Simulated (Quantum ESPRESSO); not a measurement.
**BAs (F-43m): modes at Γ and the response to a field**

Which modes does BAs (F-43m) have at the zone centre?

Calculated with Quantum ESPRESSO 7.5; DFT LDA, scalar-relativistic, plane waves, PseudoDojo norm-conserving pseudopotentials.

**1. Set-up**

Symmetry: F-43m, No. 216, cubic system. Conventional cell: a = 4.777 Å, b = 4.777 Å, c = 4.777 Å, α = 90.00°, β = 90.00°, γ = 90.00°. Nearest to B lie 4 As at 2.07 Å. Nearest to As lie 4 B at 2.07 Å. Farther neighbours are not listed.

Coordinates:

```cif
data_structure
_symmetry_space_group_name_H-M 'P 1'
_symmetry_Int_Tables_number 1
_cell_length_a 3.3778
_cell_length_b 3.3778
_cell_length_c 3.3778
_cell_angle_alpha 60.000
_cell_angle_beta 60.000
_cell_angle_gamma 60.000
_cell_volume 27.25
loop_
_atom_site_label
_atom_site_type_symbol
_atom_site_fract_x
_atom_site_fract_y
_atom_site_fract_z
_atom_site_occupancy
B1 B 0.00000 0.00000 0.00000 1
As2 As 0.25000 0.25000 0.25000 1
```

**2. A first look**

Before anything dear is run, a loose run with smearing shows whether this is a metal and how far the cell is from rest.

Input file probe.in:

```
 &control
    calculation='scf',
    prefix='x',
    outdir='./tmp',
    pseudo_dir='./pseudo',
    tprnfor=.true.,
    tstress=.true.,
    verbosity='high',
 /
 &system
    ibrav=0,
    nat=2,
    ntyp=2,
    ecutwfc=88.0,
    occupations='smearing',
    smearing='gaussian',
    degauss=0.01,
 /
 &electrons
    conv_thr=1.0d-07,
    mixing_beta=0.7,
    electron_maxstep=100,
 /
ATOMIC_SPECIES
 B      10.8100  B.upf
 As     74.9216  As.upf
CELL_PARAMETERS angstrom
    -2.388500000    0.000000000    2.388500000
     0.000000000    2.388500000    2.388500000
    -2.388500000    2.388500000    0.000000000
ATOMIC_POSITIONS crystal
 B      0.000000000   0.000000000   0.000000000
 As     0.250000000   0.250000000   0.250000000
K_POINTS automatic
 6 6 6 0 0 0
```

On the command line:

```console
$ OMP_NUM_THREADS=1 mpirun -n 4 pw.x -nk 4 -in probe.in > probe.out
```

Output:

```text
[banners, grids, parts of the stress and lines that vanish by symmetry left out]
Program PWSCF v.7.5
     Message from routine setup:
     using ibrav=0 with symmetry is DISCOURAGED, use correct ibrav instead
[...]
kinetic-energy cutoff     =      88.0000  Ry
     charge density cutoff     =     352.0000  Ry
     scf convergence threshold =      1.0E-07
[...]
Exchange-correlation= SLA  PW   NOGX NOGC
                           (   1   4   0   0   0   0   0)
[...]
24 Sym. Ops. (no inversion) found
[...]
(     0          1          0      )
                  (     0          0          1      )
[...]
(  0.0000000  1.0000000  0.0000000 )
                  ( -0.0000000 -0.0000000  1.0000000 )
[...]
(     1          0         -1      )
                  (     0          0         -1      )
[...]
(  0.0000000  1.0000000  0.0000000 )
[...]
(    -1          0          1      )
                  (    -1          0          0      )
[...]
( -0.0000000 -0.0000000  1.0000000 )
                  (  0.0000000 -1.0000000 -0.0000000 )
[...]
number of k points=    16  Gaussian smearing, width (Ry)=  0.0100
[...]
End of self-consistent calculation
[...]
the Fermi energy is    11.6827 ev
!    total energy              =    -217.86885807 Ry
[...]
convergence has been achieved in   6 iterations
[...]
atom    1 type  1   force =     0.00000000    0.00000000   -0.00000000
     atom    2 type  2   force =    -0.00000000   -0.00000000    0.00000000
[...]
Total force =     0.000000     Total SCF correction =     0.000000
[...]
total   stress  (Ry/bohr**3)                   (kbar)     P=      -39.29
[...]
XML data file, charge density, pseudopotentials, collected wavefunctions

   JOB DONE.
```

It took 2.6 s on 4 MPI ranks of Arm Neoverse V1, shared host; 10 s of CPU time.

Read from the output:

* volume per atom: 13.63 Å³
* pressure: -3.929 GPa
* gap on the k-mesh: 1.239 eV

A gap of 1.2 eV opens on this mesh, so the crystal is taken as an insulator; the start stands at -3.9 GPa.

**3. Relaxation**

The relaxation runs at a cutoff a fifth above that of the response, since stress converges more slowly with the basis than frequencies do. Forces and stress are brought to rest with tight thresholds.

Input file relax.in:

```
 &control
    calculation='vc-relax',
    prefix='x',
    outdir='./tmp',
    pseudo_dir='./pseudo',
    tprnfor=.true.,
    tstress=.true.,
    forc_conv_thr=2.0d-05,
    etot_conv_thr=1.0d-07,
    nstep=40,
 /
 &system
    ibrav=0,
    nat=2,
    ntyp=2,
    ecutwfc=106,
    occupations='fixed',
    nbnd=11,
 /
 &electrons
    conv_thr=1.0d-11,
    mixing_beta=0.7,
    electron_maxstep=100,
 /
 &ions
 /
 &cell
    press_conv_thr=0.2,
 /
ATOMIC_SPECIES
 B      10.8100  B.upf
 As     74.9216  As.upf
CELL_PARAMETERS angstrom
    -2.388500000    0.000000000    2.388500000
     0.000000000    2.388500000    2.388500000
    -2.388500000    2.388500000    0.000000000
ATOMIC_POSITIONS crystal
 B      0.000000000   0.000000000   0.000000000
 As     0.250000000   0.250000000   0.250000000
K_POINTS automatic
 8 8 8 0 0 0
```

On the command line:

```console
$ OMP_NUM_THREADS=1 mpirun -n 4 pw.x -nk 4 -in relax.in > relax.out
```

Output:

```text
[banners, grids, parts of the stress and lines that vanish by symmetry left out]
[banner, memory and clock lines left out]
Program PWSCF v.7.5

[...]
kinetic-energy cutoff     =     106.0000  Ry
     charge density cutoff     =     424.0000  Ry
     scf convergence threshold =      1.0E-11
[...]
energy convergence thresh.=      1.0E-07
     force convergence thresh. =      2.0E-05
     press convergence thresh. =      2.0E-01
     Exchange-correlation= SLA  PW   NOGX NOGC
                           (   1   4   0   0   0   0   0)
[...]
24 Sym. Ops. (no inversion) found
[...]
number of k points=    29
[...]
End of self-consistent calculation
[...]
highest occupied, lowest unoccupied level (ev):    11.0605   12.2150
!    total energy              =    -217.87015076 Ry
[...]
convergence has been achieved in  11 iterations
[...]
atom    1 type  1   force =    -0.00000000    0.00000000    0.00000000
     atom    2 type  2   force =     0.00000000   -0.00000000    0.00000000
     Total force =     0.000000     Total SCF correction =     0.000000
[...]
total   stress  (Ry/bohr**3)                   (kbar)     P=      -39.44
[...]
number of bfgs steps    =   0
[...]
CELL_PARAMETERS (angstrom)
[...]
ATOMIC_POSITIONS (crystal)
B                0.0000000000        0.0000000000       -0.0000000000
As               0.2500000000        0.2500000000        0.2500000000
[...]
New effective cutoffs (rho, wfc):  429.64  107.43
[...]
End of self-consistent calculation
[...]
highest occupied, lowest unoccupied level (ev):    11.3881   12.5265
!    total energy              =    -217.87079837 Ry
[...]
convergence has been achieved in   6 iterations
[...]
atom    1 type  1   force =     0.00000000   -0.00000000   -0.00000000
     atom    2 type  2   force =    -0.00000000    0.00000000    0.00000000
     Total force =     0.000000     Total SCF correction =     0.000000
[...]
total   stress  (Ry/bohr**3)                   (kbar)     P=      -11.96
[...]
number of bfgs steps    =   1
[...]
CELL_PARAMETERS (angstrom)
[...]
ATOMIC_POSITIONS (crystal)
B               -0.0000000000        0.0000000000       -0.0000000000
As               0.2500000000        0.2500000000        0.2500000000
[...]
New effective cutoffs (rho, wfc):  432.12  108.05
[...]
End of self-consistent calculation
[...]
highest occupied, lowest unoccupied level (ev):    11.5303   12.6618
!    total energy              =    -217.87085913 Ry
[...]
convergence has been achieved in   7 iterations
[...]
atom    1 type  1   force =     0.00000000    0.00000000    0.00000000
     atom    2 type  2   force =    -0.00000000   -0.00000000   -0.00000000
     Total force =     0.000000     Total SCF correction =     0.000000
[...]
total   stress  (Ry/bohr**3)                   (kbar)     P=        0.54
[...]
number of bfgs steps    =   2
[...]
CELL_PARAMETERS (angstrom)
[...]
ATOMIC_POSITIONS (crystal)
[...]
New effective cutoffs (rho, wfc):  432.01  108.03
[...]
End of self-consistent calculation
[...]
highest occupied, lowest unoccupied level (ev):    11.5242   12.6560
!    total energy              =    -217.87085925 Ry
[...]
convergence has been achieved in   6 iterations
[...]
atom    1 type  1   force =    -0.00000000    0.00000000   -0.00000000
     atom    2 type  2   force =    -0.00000000    0.00000000   -0.00000000
     Total force =     0.000000     Total SCF correction =     0.000000
[...]
total   stress  (Ry/bohr**3)                   (kbar)     P=       -0.01
[...]
number of bfgs steps    =   3
[...]
small trust_radius: resetting bfgs history
[...]
CELL_PARAMETERS (angstrom)
[...]
ATOMIC_POSITIONS (crystal)
[...]
New effective cutoffs (rho, wfc):  432.01  108.03
[...]
End of self-consistent calculation
[...]
highest occupied, lowest unoccupied level (ev):    11.5243   12.6560
!    total energy              =    -217.87085925 Ry
[...]
convergence has been achieved in   3 iterations
[...]
atom    1 type  1   force =    -0.00000000    0.00000000   -0.00000000
     atom    2 type  2   force =     0.00000000   -0.00000000    0.00000000
     Total force =     0.000000     Total SCF correction =     0.000000
[...]
total   stress  (Ry/bohr**3)                   (kbar)     P=       -0.00
[...]
bfgs converged in   5 scf cycles and   4 bfgs steps
[...]
End of BFGS Geometry Optimization
     Final enthalpy           =    -217.8708592532 Ry
     File ./tmp/x.bfgs deleted, as requested
[...]
CELL_PARAMETERS (angstrom)
[...]
ATOMIC_POSITIONS (crystal)
B               -0.0000000000        0.0000000000        0.0000000000
As               0.2500000000        0.2500000000        0.2500000000
[...]
Final scf calculation at the relaxed structure.
[...]
kinetic-energy cutoff     =     106.0000  Ry
     charge density cutoff     =     424.0000  Ry
     scf convergence threshold =      1.0E-13
[...]
press convergence thresh. =      2.0E-01
     Exchange-correlation= SLA  PW   NOGX NOGC
                           (   1   4   0   0   0   0   0)
[...]
24 Sym. Ops. (no inversion) found
[...]
number of k points=    29
[...]
c_bands:  1 eigenvalues not converged
[...]
End of self-consistent calculation
[...]
highest occupied, lowest unoccupied level (ev):    11.5243   12.6560
!    total energy              =    -217.87085516 Ry
[...]
convergence has been achieved in  11 iterations
[...]
atom    1 type  1   force =     0.00000000    0.00000000   -0.00000000
     atom    2 type  2   force =     0.00000000    0.00000000    0.00000000
     Total force =     0.000000     Total SCF correction =     0.000000
[...]
total   stress  (Ry/bohr**3)                   (kbar)     P=        0.01
[...]
XML data file, charge density, pseudopotentials, collected wavefunctions
```

Wall time 32 s (4 MPI ranks); 2.1 min of CPU time.

Step by step:

```tsv
step	energy less that of the first step (eV)	largest force (eV/Å)	pressure (GPa)	volume (Å³)
1	0.0000	0.0000	-3.94	27.25
2	-0.0088	0.0000	-1.20	26.71
3	-0.0096	0.0000	0.05	26.48
4	-0.0096	0.0000	0.00	26.49
5	-0.0096	0.0000	0.00	26.49
6	-0.0096	0.0000	0.00	26.49
```

```tsv
conventional cell, symmetrised	before	after	change
a (Å)	4.777	4.732	-0.9 %
b (Å)	4.777	4.732	-0.9 %
c (Å)	4.777	4.732	-0.9 %
volume (Å³/atom)	13.63	13.24	-2.8 %
```

Final coordinates:

```
B As
1.0
    -2.36595    0.00000    2.36595
     0.00000    2.36595    2.36595
    -2.36595    2.36595    0.00000
B As
1 1
Direct
  0.00000 0.00000 0.00000
  0.25000 0.25000 0.25000
```

The last row of the table of steps is pw.x's closing run on a basis chosen anew for the final cell, so its energy can jump.

Numbers from this step:

- volume per atom: 13.24 Å³
- pressure: 0.001 GPa
- gap on the k-mesh: 1.132 eV

The volume changes by -2.8 % from the cell with which this run began.

**4. Self-consistent run for the response**

The response is built on this ground state, so it is converged far tighter than an energy would need. With a gap, occupations are fixed, which also allows the response to an electric field.

Input file scf.in:

```
 &control
    calculation='scf',
    prefix='x',
    outdir='./tmp',
    pseudo_dir='./pseudo',
    tprnfor=.true.,
    tstress=.true.,
 /
 &system
    ibrav=0,
    nat=2,
    ntyp=2,
    ecutwfc=88.0,
    occupations='fixed',
    nbnd=11,
 /
 &electrons
    conv_thr=1.0d-12,
    mixing_beta=0.7,
    electron_maxstep=100,
 /
ATOMIC_SPECIES
 B      10.8100  B.upf
 As     74.9216  As.upf
CELL_PARAMETERS angstrom
    -2.365951155    0.000000000    2.365951155
     0.000000000    2.365951155    2.365951155
    -2.365951155    2.365951155    0.000000000
ATOMIC_POSITIONS crystal
 B      0.000000000   0.000000000   0.000000000
 As     0.250000000   0.250000000   0.250000000
K_POINTS automatic
 8 8 8 0 0 0
```

On the command line:

```console
$ OMP_NUM_THREADS=1 mpirun -n 4 pw.x -nk 4 -in scf.in > scf.out
```

Output:

```text
[banners, grids, parts of the stress and lines that vanish by symmetry left out]
[banner, memory and clock lines left out]
Program PWSCF v.7.5

[...]
kinetic-energy cutoff     =      88.0000  Ry
     charge density cutoff     =     352.0000  Ry
     scf convergence threshold =      1.0E-12
[...]
Exchange-correlation= SLA  PW   NOGX NOGC
                           (   1   4   0   0   0   0   0)
[...]
24 Sym. Ops. (no inversion) found
[...]
number of k points=    29
[...]
End of self-consistent calculation
[...]
highest occupied, lowest unoccupied level (ev):    11.5244   12.6562
!    total energy              =    -217.87078314 Ry
[...]
convergence has been achieved in  11 iterations
[...]
atom    1 type  1   force =     0.00000000    0.00000000   -0.00000000
     atom    2 type  2   force =     0.00000000    0.00000000    0.00000000
     Total force =     0.000000     Total SCF correction =     0.000000
[...]
total   stress  (Ry/bohr**3)                   (kbar)     P=       -0.09
[...]
XML data file, charge density, pseudopotentials, collected wavefunctions
```

Elapsed: 5.5 s, on 4 MPI ranks; 22 s of CPU time.

This step gave:

| Property | Result |
| --- | --- |
| pressure | -0.009 GPa |

The cell stands at -0.009 GPa, close enough for phonons.

(Part 1 of 2 ends here.)

[Host names and launcher messages were left out of these logs when they were recorded.]

[Logs are printed without paths, hosts, clocks, repeated set-up lines and the standing remarks that a program may print on its own settings, such as how far it seeks lower states.]

[Hosts, paths, dates, database ids (printed as entryN), source tags and the programs' standing remarks are cut or masked in the printed files.]
